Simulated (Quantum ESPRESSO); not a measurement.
# Angle-resolved view of monolayer P, strain +3 %, part 5 of 5

How far below the vacuum do the levels of monolayer P, strain +3 % lie, and where along the normal do they sit?

Quantum ESPRESSO 7.5; DFT, PBEsol, plane waves, ultrasoft GBRV pseudopotentials, scalar-relativistic.

So far: The starting structure; Relaxation; Self-consistent run; Planar potential and vacuum level; Projected DOS and spectra; Bands by layer.

### 6. Bands by layer (continued)

A(k,E), top over k along the path and E. Zero: valence-band maximum.

Ten even steps from '_' (0.00 eV⁻¹) to '@' (1.02 eV⁻¹), each cell a mean:
```
++::______________::..__..__==##**..__..____..--****%%==::==
::==--..________..____::::**..__::****::______++==..__::----
____::..______....____..::__....::____++**####::__----..____
______--::....__..____====..::::____--..______________::--__
====----==::__....====__..++--::..--..__________________..==
________..--++==--..__::..____::--__________________________
____________________________________________________________
__________::--====::________________________________________
__..::::--..______::==..____________________________________
..____::--____________::::__________::======--______::----..
..__::::__::::::----::....--____++**++==::::**##%%++::____..
__::::____....________..::--##**::__________________________
::==....______....______..::::..__________________..::....__
%%::..____________..........::::--______________--++==**@@@@
__----::______________....______..==..________--..______..__
____..==--....____....______________==::____--..______..____
________..======::________..__________------..________..____
________________::::::::::..::::::::::--====________::______
__________..::----==..______________________----::::________
________....________..__________________________..__________
________..__________..______________________________________
______..______________..____________________________________
```
Columns: k along the path (Å⁻¹) from 0 to 3.23; rows upwards: E (eV) from -7.16 to 3.66.

A(k,E), middle over k along the path and E. Zero: valence-band maximum.

Ten even steps from '0' (0.00 eV⁻¹) to '9' (1.38 eV⁻¹), each cell a mean:
```
210000001520101210031025532112
333223311021020025530005510134
001100033002101120065652167300
000122213102402200510000000230
333421020320164225200000000003
000123321012100241000000000000
000000000000000000000000000000
000001232100000000000000000000
022121000121000000000000000000
210110000001100000122210002453
301100001111120033221123432014
021001100000236410000000000000
143100000000122100000000001100
833000000001122340000000353469
034620000002200014100003100030
001343320221000000420041000200
000013445100021000033310000200
000000001333446676555500014000
000001333333310000110044330000
000012000000000000000001100000
000010000000000000000000000000
000100000000000000000000000000
```
Columns: k along the path (Å⁻¹) from 0 to 3.23; rows upwards: E (eV) from -7.16 to 3.66.

Peaks of A(k,E) at the labelled points: for each region the eleven nearest the zero at most, each over 6 % of that point's highest, and the highest may be left out; weight and spread sum the levels within three half widths or 0.3 eV, so near peaks share levels. Peaks of the spectral function, the first 40 of 74 rows:

| point | weight on | E (eV) | A (1/eV) | weight near the peak | rms spread of levels (eV) |
| --- | --- | --- | --- | --- | --- |
| X | total | -2.96 | 16.87 | 4 | 0.038 |
| X | total | -2.9 | 16.84 | 4 | 0.038 |
| X | total | -1.3 | 12.76 | 2 | 0 |
| X | total | 1.58 | 12.33 | 2 | 0 |
| X | total | 3.16 | 12.85 | 2 | 0 |
| X | total | 3.72 | 12.71 | 2 | 0 |
| X | top | -2.9 | 3.265 | 0.601 | 0.031 |
| X | top | -1.3 | 1.158 | 0.181 | 0 |
| X | top | 1.58 | 1.63 | 0.264 | 0 |
| X | top | 3.16 | 1.076 | 0.164 | 0 |
| X | top | 3.72 | 3.32 | 0.525 | 0 |
| X | middle | -2.96 | 3.147 | 0.768 | 0.038 |
| X | middle | -2.9 | 3.34 | 0.768 | 0.038 |
| X | middle | -1.3 | 3.788 | 0.594 | 0 |
| X | middle | 1.58 | 1.481 | 0.24 | 0 |
| X | middle | 3.16 | 2.084 | 0.325 | 0 |
| X | middle | 3.72 | 1.337 | 0.209 | 0 |
| Γ | total | -5.62 | 6.238 | 1 | 0 |
| Γ | total | -4.5 | 9.731 | 2 | 0.028 |
| Γ | total | -3.86 | 6.402 | 1 | 0 |
| Γ | total | -2.12 | 6.429 | 1 | 0 |
| Γ | total | -1.56 | 6.383 | 1 | 0 |
| Γ | total | 0 | 6.412 | 1 | 0 |
| Γ | total | 1.02 | 12.54 | 2 | 0.002 |
| Γ | total | 2.04 | 6.43 | 1 | 0 |
| Γ | total | 2.96 | 6.346 | 1 | 0 |
| Γ | top | -5.62 | 1.162 | 0.187 | 0 |
| Γ | top | -4.52 | 1.341 | 0.265 | 0.027 |
| Γ | top | -3.86 | 0.345 | 0.053 | 0 |
| Γ | top | -2.12 | 0.549 | 0.084 | 0 |
| Γ | top | -1.56 | 1.121 | 0.176 | 0 |
| Γ | top | 0 | 1.457 | 0.228 | 0 |
| Γ | top | 1.02 | 2.232 | 0.357 | 0.001 |
| Γ | top | 2.04 | 0.602 | 0.093 | 0 |
| Γ | top | 2.96 | 0.283 | 0.044 | 0 |
| Γ | middle | -5.62 | 1.834 | 0.295 | 0 |
| Γ | middle | -4.48 | 1.92 | 0.327 | 0.02 |
| Γ | middle | -3.86 | 1.43 | 0.224 | 0 |
| Γ | middle | -2.12 | 0.577 | 0.089 | 0 |
| Γ | middle | -1.56 | 0.458 | 0.071 | 0 |

States with weight above 0.08 nearest the zero at X of the zone, within the window kept, -7.2 to 3.8 eV (levels that the program groups as degenerate share a row):

| E (eV) | weight, total | weight, top | weight, middle |
| --- | --- | --- | --- |
| -2.97 | 2.00 | 0.12 | 0.36 |
| -2.89 | 2.00 | 0.48 | 0.41 |
| -1.30 | 2.00 | 0.18 | 0.59 |
| 1.57 | 2.00 | 0.26 | 0.24 |
| 3.16 | 2.00 | 0.16 | 0.33 |
| 3.72 | 2.00 | 0.53 | 0.21 |

States with weight above 0.08 nearest the zero at Γ of the zone, within the window kept, -7.2 to 3.8 eV (levels that the program groups as degenerate share a row):

| E (eV) | weight, total | weight, top | weight, middle |
| --- | --- | --- | --- |
| -4.54 | 1.00 | 0.16 | 0.05 |
| -4.48 | 1.00 | 0.10 | 0.28 |
| -3.85 | 1.00 | 0.05 | 0.22 |
| -2.12 | 1.00 | 0.08 | 0.09 |
| -1.55 | 1.00 | 0.18 | 0.07 |
| 0.00 | 1.00 | 0.23 | 0.23 |
| 1.01 | 1.00 | 0.25 | 0.11 |
| 1.02 | 1.00 | 0.10 | 0.21 |
| 2.04 | 1.00 | 0.09 | 0.17 |
| 2.96 | 1.00 | 0.04 | 0.27 |

States with weight above 0.08 nearest the zero at Y of the zone, within the window kept, -7.2 to 3.8 eV (levels that the program groups as degenerate share a row):

| E (eV) | weight, total | weight, top | weight, middle |
| --- | --- | --- | --- |
| -4.86 | 2.00 | 0.15 | 0.62 |
| -2.72 | 2.00 | 0.22 | 0.37 |
| -2.02 | 2.00 | 0.43 | 0.45 |
| 1.29 | 2.00 | 0.25 | 0.38 |
| 2.10 | 2.00 | 0.24 | 0.27 |
| 3.63 | 2.00 | 0.48 | 0.19 |

States with weight above 0.08 nearest the zero at S of the zone, within the window kept, -7.2 to 3.8 eV (levels that the program groups as degenerate share a row):

| E (eV) | weight, total | weight, top | weight, middle |
| --- | --- | --- | --- |
| -4.93 | 2.00 | 0.22 | 0.42 |
| -4.74 | 2.00 | 0.23 | 0.37 |
| -1.19 | 2.00 | 0.48 | 0.29 |
| 2.38 | 2.00 | 0.45 | 0.46 |

### 7. What came out

| Item | Value |
| --- | --- |
| ionisation potential | 5.02 eV |
| electron affinity (Kohn–Sham) | 4.00 eV |

The valence top of monolayer P, strain +3 % lies 5.02 eV below the vacuum and the lowest empty level 4.00 eV. The gap on the path is direct at Γ. At 21.2 eV the valence spectrum has its highest listed peaks within 10.8 eV at 1.4 eV (P 3p), 3.2 eV (P 3p) and 4.9 eV (P 3p). At 1486.7 eV the valence spectrum has its highest listed peaks within 14.9 eV at 1.4 eV (P 3p), 3.3 eV (P 3p), 4.9 eV (P 3p), 9.3 eV (P 3s) and 12.3 eV (P 3s). The shell named is the one with most of the intensity, cross sections included, not always the one with most states there. In the main run, from 1486.7 eV towards hard X-rays the P 3s share grows by 23 points, as its cross section falls more slowly with photon energy than those of the shells it gains on. The strain counts from the parent's lattice, not from this functional's own. The affinity uses the Kohn–Sham gap, which is too small, so the true affinity is lower and the true ionisation potential usually higher.

Measured cost of this study's runs, whether or not they are used above (P, 4 atoms, cutoff 544.2 eV), on shared hosts:

| program | run | level | k-mesh | hardware | wall time |
| --- | --- | --- | --- | --- | --- |
| Quantum ESPRESSO's pw.x | relaxation of atoms | PBEsol+D3(BJ) | 6×6×1 | 4 MPI ranks of Arm Neoverse V1 | 78 s |
| Quantum ESPRESSO's pw.x | SCF | PBEsol | 6×8×1 | 4 MPI ranks of Arm Neoverse V1 | 24 s |
| Quantum ESPRESSO's pp.x and average.x | post-processing | PBEsol | 6×8×1 | 1 thread of Arm Neoverse V1 | 1.7 s |
| Quantum ESPRESSO's projwfc.x | projections | PBEsol | 6×8×1 | 4 MPI ranks of Arm Neoverse V1 | 0.93 s |
| Quantum ESPRESSO's pw.x | bands at fixed density | PBEsol | – | 4 MPI ranks of Arm Neoverse V1 | 69 s |

Each time is that of one step. Some steps read the files of earlier runs, which need not all be listed here.

[Logs are printed without paths, hosts, clocks, repeated set-up lines and the standing remarks that a program may print on its own settings, such as how far it seeks lower states.]

[Hosts, paths, dates, database ids (printed as entryN), source tags and the programs' standing remarks are cut or masked in the printed files.]

[Maps of the electrostatic potential energy from the unnamed code leave out the sawtooth potential of an applied field or a dipole correction, so their vacuum need not be flat; work functions include it.]
